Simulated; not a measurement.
# Bands by layer and vacuum level of bilayer AlCl3, part 4 of 4

Wanted: the bands by layer, the work function or ionisation potential, and valence spectra of bilayer AlCl3.

DFT, PBEsol, plane-wave PAW, default files, scalar-relativistic.

So far, gap on the k-mesh (eV): step 2 (relaxation) 5.53; step 3 (layer-resolved bands, DOS and potential) 5.28.

### Step 4. Density and potential on the grid

The density, the localisation function and the potential are written on the grid, to look at the bonding.

The input, input.yaml:

```yaml
crystal:
  lattice:
    - [5.8687929825, -0.0017947792, 0.0]
    - [-2.9319307909, 5.0839469047, 0.0]
    - [0.0, 0.0, 23.481368581]
  atoms:
    - { symbol: Cl, position: [0.4930597653, 0.4930597652, 0.6786483724] }
    - { symbol: Cl, position: [0.204566445, 0.8491358075, 0.6786058673] }
    - { symbol: Cl, position: [0.8491358077, 0.2045664449, 0.6786058673] }
    - { symbol: Al, position: [0.5155769853, 0.1824275693, 0.6220124435] }
    - { symbol: Al, position: [0.1824275694, 0.5155769852, 0.6220124435] }
    - { symbol: Cl, position: [0.8491566609, 0.4944678455, 0.5657658187] }
    - { symbol: Cl, position: [0.4944678457, 0.8491566608, 0.5657658187] }
    - { symbol: Cl, position: [0.2048010425, 0.2048010424, 0.5652856959] }
    - { symbol: Cl, position: [0.8185345605, 0.8185345603, 0.4347143041] }
    - { symbol: Cl, position: [0.5288677573, 0.1741789419, 0.4342341813] }
    - { symbol: Cl, position: [0.1741789421, 0.5288677572, 0.4342341813] }
    - { symbol: Al, position: [0.8409080336, 0.5077586176, 0.3779875565] }
    - { symbol: Al, position: [0.5077586177, 0.8409080334, 0.3779875565] }
    - { symbol: Cl, position: [0.1741997953, 0.8187691578, 0.3213941327] }
    - { symbol: Cl, position: [0.818769158, 0.1741997952, 0.3213941327] }
    - { symbol: Cl, position: [0.5302758377, 0.5302758376, 0.3213516276] }
kpoints:
  mp_grid: { grid: [6, 6, 1] }
scf:
  occupations: { method: fermi_dirac, width: 0.02 }
  n_extra_bands: 13
hamiltonian:
  xc: pbesol
  pseudopotentials: { kind: paw }
output:
  forces: true
  write_density: true
  write_potential: true
  elf: true
  volumetric_format: npy
```

Started as:

```sh
dft run input.yaml --threads 4 --pin off --max-ram 12288MiB --backend cpu --events-out ev --progress --plain --runs-dir out
```

Numbers of over 12 decimals in the logs are rounded to 6 here.

The program printed:

```text
[...]
Crystal: 16 atoms, lattice volume = 700.481 Å³
Basis set: ecut = 420 eV, 13615 PW (Γ), exchange–correlation on 80×80×320 points (8 copies of the dense FFT grid, shifted against one another)
Bands: 61, of which v1, the nominal top of the filled ones, is band 48 counted from 1 (47 counted from 0)
Symmetry: 4 space group operations
[...]
k-points: 13 of 36
[...]
SCF iter   1: F=—  HF=-14852.461624 eV  |F-HF|=—  |Δ(HF+E_count)|=         —  Δρ=3.00e-3  dr2=8.94e-2  ethr=1.77e-3  ⟨swp⟩=13.2  Hψ=5099  notcnv=0  defer=7
[...]
SCF iter   7: F=-14852.438154 eV  HF=-14852.438153 eV  |F-HF|=2.22e-8  |Δ(HF+E_count)|=   7.51e-7  Δρ=1.41e-6  dr2=1.66e-8  ethr=1.04e-10  ⟨swp⟩=24.6  Hψ=7905  notcnv=0
SCF 1 converged in 7 iterations: F = -14852.438154 eV  dr2 = 1.66e-8
[...]
SCF converged after 7 iterations
Free energy (F): -14852.438154 eV
[...]
Internal energy: -14852.438154 eV  (E = F + TS)
E sigma→0 (E₀):  -14852.438154 eV
Fermi energy:    -0.143850 eV
[...]
--- Forces (eV/Å), atoms counted from 1 ---
  atom   1  Cl    -0.00056615    -0.00097970     0.04280028
  atom   2  Cl     0.00298380     0.00029145     0.03916290
  atom   3  Cl    -0.00123734     0.00273075     0.03916290
  atom   4  Al     0.00000450    -0.00410951     0.04256099
  atom   5  Al    -0.00356281    -0.00204804     0.04256099
  atom   6  Cl     0.00176372    -0.00054531     0.00945780
  atom   7  Cl    -0.00135312     0.00125584     0.00945780
  atom   8  Cl     0.00209949     0.00363310     0.01408559
  atom   9  Cl    -0.00209949    -0.00363310    -0.01408559
  atom  10  Cl     0.00135312    -0.00125584    -0.00945780
  atom  11  Cl    -0.00176372     0.00054531    -0.00945780
  atom  12  Al     0.00356281     0.00204804    -0.04256099
  atom  13  Al    -0.00000450     0.00410951    -0.04256099
  atom  14  Cl     0.00123734    -0.00273075    -0.03916290
  atom  15  Cl    -0.00298380    -0.00029145    -0.03916290
  atom  16  Cl     0.00056615     0.00097970    -0.04280028
  max |Σ_I F_I| component: 6.94e-18 eV/Å
--- Band table (eV; the first three rows and the last of 13) ---
  k-point 0: bands = [... 44 lower, -2.9254, -2.9224, -2.8934, -2.8870, 2.7425, 2.7553, 2.8136, 3.2361, ... 9 higher]
  k-point 1: bands = [... 44 lower, -3.0387, -2.9723, -2.9260, -2.9037, 2.7181, 2.8924, 3.0624, 3.3571, ... 9 higher]
  k-point 2: bands = [... 44 lower, -3.1100, -3.0718, -2.9970, -2.9250, 2.6449, 2.9132, 3.3123, 3.3986, ... 9 higher]
  k-point 12: bands = [... 44 lower, -3.1896, -3.1302, -2.9633, -2.7810, 2.5554, 2.7448, 3.3687, 3.4142, ... 9 higher]
```

The job ended after 9.9 s (4 threads of Intel Xeon 6975P-C (Granite Rapids), shared host; peak memory 1.6 GiB; 37 s of CPU time).

Valence density in the ca plane at fractional y = 0.493, with atoms of Cl and Al within 0.2 Å of it. It is the smooth field of the valence electrons, not physical close to the nuclei.

Ten even steps from '0' (0.0 e/Å³) to '9' (1.7 e/Å³), each cell a mean:
```
00000010011211000026996210000000000000000000
00000000000100000159588310000000000000000000
00000000000000000159368310000000000000000000
00000110000000000038996200000000000000000000
00012221100000000013542100111000000000000000
00136752100000000000111001344210000000000000
00279994100000000000000013799720000000000000
00396594100000000000000014954941000000000000
00279993100000000000000014977940000000000000
00136742000000000000000013698520000000000000
00011210001232100000001012343200000000000000
00000000014786200000011001111000000000000000
00000000027979510000000000000000000000000000
00000000027849510000000000000000000000000000
00000000026998410000111100100000000000000000
00000000113553100012333110100000000000000000
```
Columns run along c (16.0 Å, from fractional 0.25 to 0.93 of the cell), rows up along a (5.9 Å). Atoms in or near the plane, at fractional coordinates: Cl at (0.68, 0.49), Al at (0.62, 0.18), Cl at (0.57, 0.85), Cl at (0.43, 0.17), Al at (0.38, 0.84), Cl at (0.32, 0.53).

ELF in the ca plane at fractional y = 0.493, with atoms of Cl and Al within 0.2 Å of it. It is the smooth field of the valence electrons, not physical close to the nuclei.

Values, 9 rows by 16 columns, each cell a mean:
```
0.01 0.07 0.14 0.29 0.44 0.12 0.64 0.76 0.66 0.12 0.13 0.03 0.00 0.00 0.00 0.00
0.01 0.08 0.12 0.05 0.11 0.03 0.71 0.63 0.66 0.06 0.04 0.01 0.00 0.00 0.00 0.00
0.19 0.55 0.64 0.16 0.12 0.02 0.46 0.80 0.49 0.31 0.44 0.15 0.01 0.00 0.00 0.00
0.59 0.81 0.79 0.18 0.06 0.02 0.06 0.20 0.15 0.74 0.82 0.58 0.07 0.00 0.00 0.00
0.66 0.76 0.77 0.16 0.03 0.01 0.02 0.06 0.15 0.72 0.66 0.71 0.12 0.00 0.00 0.00
0.43 0.81 0.68 0.19 0.46 0.18 0.05 0.17 0.20 0.78 0.83 0.55 0.07 0.00 0.00 0.00
0.05 0.21 0.15 0.55 0.84 0.62 0.04 0.17 0.13 0.42 0.37 0.10 0.01 0.00 0.00 0.00
0.01 0.02 0.05 0.65 0.66 0.74 0.04 0.15 0.08 0.10 0.08 0.01 0.00 0.00 0.00 0.00
0.01 0.05 0.11 0.63 0.83 0.54 0.24 0.67 0.50 0.21 0.14 0.03 0.00 0.00 0.00 0.00
```
Columns run along c (16.0 Å, from fractional 0.25 to 0.93 of the cell), rows up along a (5.9 Å). Atoms in or near the plane, at fractional coordinates: Cl at (0.68, 0.49), Al at (0.62, 0.18), Cl at (0.57, 0.85), Cl at (0.43, 0.17), Al at (0.38, 0.84), Cl at (0.32, 0.53).

Electrostatic potential energy in the ca plane at fractional y = 0.493, with atoms of Cl and Al within 0.2 Å of it. With pseudopotentials it is smooth inside the atoms' cores, unlike the true potential.

Ten even steps from '0' (-45 eV) to '9' (5 eV), each cell a mean:
```
99999999999999999999986555789999997313788899
99999999999999999999875665689999984000489999
99999999999999999999875675589999983000489999
99999999999999999999875565689999996202699999
99999999999999999999887556789999998767899999
99999999999999999986457788899999999999999876
99999999999999999961005899999999999999999730
99999999999999999940004899999999999999998500
99999999999999999961005899999999999999998600
99999999999999999986458999999999999999888742
99999999999999999999889999888999999998766777
99999999999999999999999998633699999987555578
99999999999999999999999997200389999986567568
99999999999999999999999996100279999986567568
99999999999999999999999987301489999987555578
99999999999999999999998777766899999877766789
```
Columns run along c (16.0 Å, from fractional 0.01 to 0.69 of the cell; values clipped at the 3rd and 97th percentile), rows up along a (5.9 Å). Atoms in or near the plane, at fractional coordinates: Cl at (0.68, 0.49), Al at (0.62, 0.18), Cl at (0.57, 0.85), Cl at (0.43, 0.17), Al at (0.38, 0.84), Cl at (0.32, 0.53).

### Step 5. Constant-energy maps

Analysers record intensity over the zone at fixed energy, so the same weights are taken on a square grid of wave vectors.

input.yaml: that of step 4 with these lines changed.

```diff
@@ -26,3 +26,3 @@
   occupations: { method: fermi_dirac, width: 0.02 }
-  n_extra_bands: 13
+  n_extra_bands: 19
 hamiltonian:
@@ -32,5 +32,20 @@
   forces: true
-  write_density: true
   write_potential: true
-  elf: true
-  volumetric_format: npy
+  volumetric_format: []
+  eigenstates:
+    kpoints:
+      - [0.2894073, -0.2606455, 0.0]
+      - [0.3604883, -0.2961562, 0.0]
+      - [0.4315693, -0.3316668, 0.0]
+      - [-0.4973497, -0.3671775, 0.0]
+      - [-0.4262687, -0.4026881, 0.0]
+      - [-0.3551877, -0.4381987, 0.0]
+      # [... 213 more points ...]
+      - [-0.071081, 0.0355106, 0.0]
+      - [0.0, 0.0, 0.0]
+    e_range: [-3.0, 1.5]
+    unfold:
+      supercell_matrix: [[1, 0, 0], [0, 1, 0], [0, 0, 1]]
+      layers:
+        axis: 3
+        edges: [0.151003, 0.40611, 0.41524, 0.58476, 0.593889, 0.848995]
```

The program printed:

```text
[...]
Crystal: 16 atoms, lattice volume = 700.481 Å³
Basis set: ecut = 420 eV, 13615 PW (Γ), exchange–correlation on 80×80×320 points (8 copies of the dense FFT grid, shifted against one another)
Bands: 67, of which v1, the nominal top of the filled ones, is band 48 counted from 1 (47 counted from 0)
Symmetry: 4 space group operations
[...]
k-points: 13 of 36
[...]
SCF iter   1: F=—  HF=-14852.461778 eV  |F-HF|=—  |Δ(HF+E_count)|=         —  Δρ=3.00e-3  dr2=8.96e-2  ethr=1.77e-3  ⟨swp⟩=12.0  Hψ=5843  notcnv=0  defer=44
[...]
SCF iter   7: F=-14852.438154 eV  HF=-14852.438153 eV  |F-HF|=2.61e-8  |Δ(HF+E_count)|=   8.42e-7  Δρ=1.52e-6  dr2=1.68e-8  ethr=1.04e-10  ⟨swp⟩=27.2  Hψ=9196  notcnv=0
SCF 1 converged in 7 iterations: F = -14852.438154 eV  dr2 = 1.68e-8
[...]
SCF converged after 7 iterations
Free energy (F): -14852.438154 eV
[...]
Internal energy: -14852.438154 eV  (E = F + TS)
E sigma→0 (E₀):  -14852.438154 eV
Fermi energy:    -0.143835 eV
[...]
--- Forces (eV/Å), atoms counted from 1 ---
  atom   1  Cl    -0.00056648    -0.00098028     0.04280304
  atom   2  Cl     0.00298425     0.00029158     0.03916591
  atom   3  Cl    -0.00123745     0.00273120     0.03916591
  atom   4  Al     0.00000382    -0.00410949     0.04254584
  atom   5  Al    -0.00356245    -0.00204861     0.04254584
  atom   6  Cl     0.00176537    -0.00054793     0.00946597
  atom   7  Cl    -0.00135621     0.00125596     0.00946597
  atom   8  Cl     0.00210149     0.00363657     0.01409545
  atom   9  Cl    -0.00210149    -0.00363657    -0.01409545
  atom  10  Cl     0.00135621    -0.00125596    -0.00946597
  atom  11  Cl    -0.00176537     0.00054793    -0.00946597
  atom  12  Al     0.00356245     0.00204861    -0.04254584
  atom  13  Al    -0.00000382     0.00410949    -0.04254584
  atom  14  Cl     0.00123745    -0.00273120    -0.03916591
  atom  15  Cl    -0.00298425    -0.00029158    -0.03916591
  atom  16  Cl     0.00056648     0.00098028    -0.04280304
  max |Σ_I F_I| component: 1.39e-17 eV/Å
--- Band table (eV; the first three rows and the last of 13) ---
  k-point 0: bands = [... 44 lower, -2.9253, -2.9224, -2.8934, -2.8870, 2.7425, 2.7553, 2.8136, 3.2361, ... 15 higher]
  k-point 1: bands = [... 44 lower, -3.0386, -2.9723, -2.9260, -2.9037, 2.7181, 2.8924, 3.0624, 3.3571, ... 15 higher]
  k-point 2: bands = [... 44 lower, -3.1100, -3.0718, -2.9970, -2.9250, 2.6449, 2.9132, 3.3123, 3.3986, ... 15 higher]
  k-point 12: bands = [... 44 lower, -3.1896, -3.1302, -2.9632, -2.7809, 2.5555, 2.7448, 3.3687, 3.4142, ... 15 higher]
```

Run time: 1.9 min. Hardware: 4 threads; peak memory 5.4 GiB; 7.6 min of CPU time.

### Step 6. Summary of results

| Item | Value |
| --- | --- |
| ionisation potential | 7.74 eV |
| electron affinity (Kohn–Sham) | 2.46 eV |

What this shows: The valence top of bilayer AlCl3 lies 7.74 eV below the vacuum and the lowest empty level 2.46 eV. At 21.2 eV the valence spectrum has its highest listed peaks within 10.8 eV at 1.0 eV (Cl 3p) and 3.1 eV (Cl 3p). At 1486.7 eV the valence spectrum has its highest listed peaks within 13 eV at 1.0 eV (Cl 3p) and 3.1 eV (Cl 3p), and the deeper Cl 3s line at 13.3 eV is higher still. The shell named is the one with most of the intensity, cross sections included, not always the one with most states there. In the main run, from 1486.7 eV towards hard X-rays the Cl 3s share grows by 30 points, as its cross section falls more slowly with photon energy than those of the shells it gains on. The affinity uses the Kohn–Sham gap, which is too small, so the true affinity is lower and the true ionisation potential usually higher.

[Logs are printed without paths, hosts, clocks, repeated set-up lines and the standing remarks that a program may print on its own settings, such as how far it seeks lower states.]

[Hosts, paths, dates, database ids (printed as entryN), source tags and the programs' standing remarks are cut or masked in the printed files.]

[Maps of the electrostatic potential energy from the program leave out the sawtooth potential of an applied field or a dipole correction, so their vacuum need not be flat; work functions include it.]
